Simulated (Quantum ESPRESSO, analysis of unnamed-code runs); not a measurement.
# Vibrations at H_F in NaF (Fm-3m) from displaced atoms (Quantum ESPRESSO), part 2 of 2

Aim: the highest vibrational modes at H_F in NaF (Fm-3m), charge +1, from forces under small displacements. Model: a cell of 54 host atoms with 1 F taken out and 1 H put in.

Quantum ESPRESSO 7.5; Quantum ESPRESSO plane-wave DFT, PBEsol, GBRV 1.5 PBEsol potentials; relaxation and finite-displacement force constants of a defect supercell.

So far: Starting point; Relaxation.

### 2. Relaxation (continued)

Level of this step: Quantum ESPRESSO plane-wave DFT, PBEsol, GBRV 1.5 PBEsol potentials; relaxation of all atoms of a defect supercell at fixed charge in a uniform background (Quantum ESPRESSO).

Relaxation path:

```
step  energy less that of the first step (eV)
   0                                   0.0000
   1                                  -0.1503
   2                                  -0.3123
   3                                  -0.5248
   4                                  -0.7338
   5                                  -0.8244
   6                                  -0.8392
   7                                  -0.8532
   8                                  -0.8702
   9                                  -0.8859
  10                                  -0.8903
  11                                  -0.8909
  12                                  -0.8915
  13                                  -0.8924
  14                                  -0.8931
```

The atoms that moved most (Å):

```
atom      dx      dy      dz  length
Na45  -0.205  -0.030   0.007   0.207
Na33  -0.023  -0.199   0.005   0.200
Na35   0.199  -0.012   0.017   0.200
Na29   0.014   0.004  -0.199   0.199
Na47  -0.004   0.198  -0.012   0.198
Na51  -0.022  -0.001   0.194   0.195
 F44   0.051   0.006  -0.078   0.094
 F22   0.058   0.017   0.054   0.080
```

From the first step to the last the energy fell by 0.893 eV, and the largest move was 0.21 Å (Na45).

### 3. Displaced atoms

Forces at +u and −u give one row of force constants by a central difference; the threshold is tighter, since small differences of forces are read.

7 atoms, the light atom and those nearest to it (H28, Na29, Na33, Na35, Na45, Na47 and Na51) are moved by ±0.015 Å along x, y and z, one at a time: 42 runs. The first:

Input file pw.in:

```
&CONTROL
  calculation = 'scf'
  prefix = 'pwscf'
  outdir = './tmp'
  pseudo_dir = './pseudo'
  tprnfor = .true.
  disk_io = 'low'
/
&SYSTEM
  ibrav = 0
  nat = 54
  ntyp = 3
  ecutwfc = 45
  ecutrho = 360
  nbnd = 221
  occupations = 'smearing'
  smearing = 'fd'
  degauss = 0.00073499
  nspin = 2
  starting_magnetization(1) = 0.0556
  starting_magnetization(2) = 0.0714
  starting_magnetization(3) = 0.5
  tot_magnetization = 1
  tot_charge = 1
  nosym = .true.
/
&ELECTRONS
  conv_thr = 1d-09
  electron_maxstep = 100
  mixing_beta = 0.3
  startingpot = 'file'
  startingwfc = 'file'
/
ATOMIC_SPECIES
Na    22.9898 na_pbesol_v1.5.uspp.F.UPF
F     18.9984 f_pbesol_v1.4.uspp.F.UPF
H      1.0080 h_pbesol_v1.4.uspp.F.UPF
CELL_PARAMETERS bohr
   0.0000000000   13.1655694862   13.1655694862
  13.1655694862    0.0000000000   13.1655694862
  13.1655694862   13.1655694862    0.0000000000
ATOMIC_POSITIONS bohr
Na    -0.0009835873    0.0048801521   -0.0025432667
F      4.3867192338    4.3871907426    4.3752114596
[... 25 atom lines left out ...]
H     13.1846598318   13.1939318699   13.1565198839
Na    13.1729602845   13.1637317294    8.4028032253
[... 3 atom lines left out ...]
Na    13.1700076532    8.4175602700   13.1644612876
[... 1 atom line left out ...]
Na    17.9190235137   13.1762109946   13.1595313054
[... 9 atom lines left out ...]
Na     8.4122693196   13.1755746466   13.1523479728
[... 5 atom lines left out ...]
Na    13.1683833820   13.1696991074   17.9179749343
[... 2 atom lines left out ...]
F     21.9542429994   21.9478518865   21.9314391828
K_POINTS gamma
```

On the command line:

```sh
> OMP_NUM_THREADS=1 mpirun -n 4 pw.x -in pw.in > pw.out
```

Output:

```text
[shortened: banners, details of potentials and solvers, and blank lines are left out]
[banner, memory and clock lines left out]
     gamma-point specific algorithms are used
     one sub-group per band group will be used
     bravais-lattice index     =            0
     lattice parameter (alat)  =      18.6189  a.u.
     unit-cell volume          =    4564.0348 (a.u.)^3
     number of atoms/cell      =           54
     number of atomic types    =            3
     number of electrons       =       425.00 (up: 213.00, down: 212.00)
     number of Kohn-Sham states=          221
     kinetic-energy cutoff     =      45.0000  Ry
     charge density cutoff     =     360.0000  Ry
     scf convergence threshold =      1.0E-09
     mixing beta               =       0.3000
     number of iterations used =            8  plain     mixing
     Exchange-correlation= SLA  PW   PSX  PSC
                           (   1   4  10   8   0   0   0)
     crystal axes: (cart. coord. in units of alat)
[...]
total energy              =   -3838.29435294 Ry
     estimated scf accuracy    <       0.00016888 Ry
     total magnetization       =     1.00 Bohr mag/cell
[...]
iteration #  8     ecut=    45.00 Ry     beta= 0.30
[...]
k = 0.0000 0.0000 0.0000 ( 11645 PWs)   bands (ev):
   -46.4036 -46.4024 -46.4013 -46.4001 -46.3993 -46.3959 -46.1469 -46.1440
[...]
k = 0.0000 0.0000 0.0000 ( 11645 PWs)   bands (ev):
   -46.4013 -46.4001 -46.3990 -46.3979 -46.3971 -46.3937 -46.1467 -46.1439
[...]
the spin up/dw Fermi energies are     2.7410    0.9822 ev
!    total energy              =   -3838.29435253 Ry
     estimated scf accuracy    <          4.6E-11 Ry
[...]
total magnetization       =     1.00 Bohr mag/cell
     absolute magnetization    =     1.03 Bohr mag/cell
     convergence has been achieved in   8 iterations
     Forces acting on atoms (cartesian axes, Ry/au):
     atom    1 type  1   force =     0.00006842    0.00013064   -0.00016273
[...]
Total force =     0.002037     Total SCF correction =     0.000041
```

Force on H28 when it is itself moved (eV/Å):

```
move       Fx       Fy       Fz
  −x   0.0076  -0.0035   0.0013
  +x  -0.0052  -0.0035   0.0013
  −y   0.0012   0.0028   0.0013
  +y   0.0012  -0.0098   0.0013
  −z   0.0012  -0.0035   0.0076
  +z   0.0012  -0.0035  -0.0050
```

### 4. The modes

The force constants among the moved atoms are symmetrised, corrected on the diagonal by the sum over all atoms, weighted by the masses and diagonalised.

Frequencies (cm⁻¹): 205, 205, 205, 214, 214, 214, 216, 216, 217, 227, 227, 227, 238, 238, 241, 242, 242, 274, 359, 359, 361.

The highest, neighbours within 1.3 cm⁻¹ together:

```
mode (cm⁻¹)  modes   mostly on  share
        361      1         H28   0.81
        359      2         H28   0.81
        274      1  6 Na atoms   1.00
        242      3  6 Na atoms   1.00
        238      2  6 Na atoms   1.00
        227      3  6 Na atoms   0.97
```

With one mass changed (modes that lie mostly on that atom and can be followed):

```
atom  new mass (u)  mode (cm⁻¹)  with the new mass (cm⁻¹)  old over new
 H28         2.014          361                       288         1.253
 H28         2.014          359                       288         1.249
 H28         2.014          359                       287         1.249
```

### 5. Results

* atoms displaced: 7
* highest modes: 361, 359 (2 modes), 274, 242 (3 modes) cm⁻¹
* highest mode lies on: H28, share 0.81

In words: The highest mode lies at 361 cm⁻¹, with a share of 0.81 on H28. In the relaxed cell the nearest neighbours of H28 are Na47 at 2.51 Å, Na45 at 2.51 Å and Na29 at 2.52 Å. A mass of 2.01 u on H28 moves the 361 cm⁻¹ mode to 288 cm⁻¹, a ratio of 1.253 against 1.414 for the atom alone on a fixed wall. The host's spectrum isn't part of this session; modes inside it are discrete here only because the other atoms are held. Limits: harmonic modes at zero temperature, one cell at the zone centre, and PBEsol's own bond lengths, which move frequencies by a few per cent; hydrogen in a bridge or a short hydrogen bond is strongly anharmonic, and modes on the outer displaced atoms depend on the cut.

[Logs are printed without paths, hosts, clocks, repeated set-up lines and the standing remarks that a program may print on its own settings, such as how far it seeks lower states.]

[Hosts, paths, dates, database ids (printed as entryN), source tags and the programs' standing remarks are cut or masked in the printed files.]
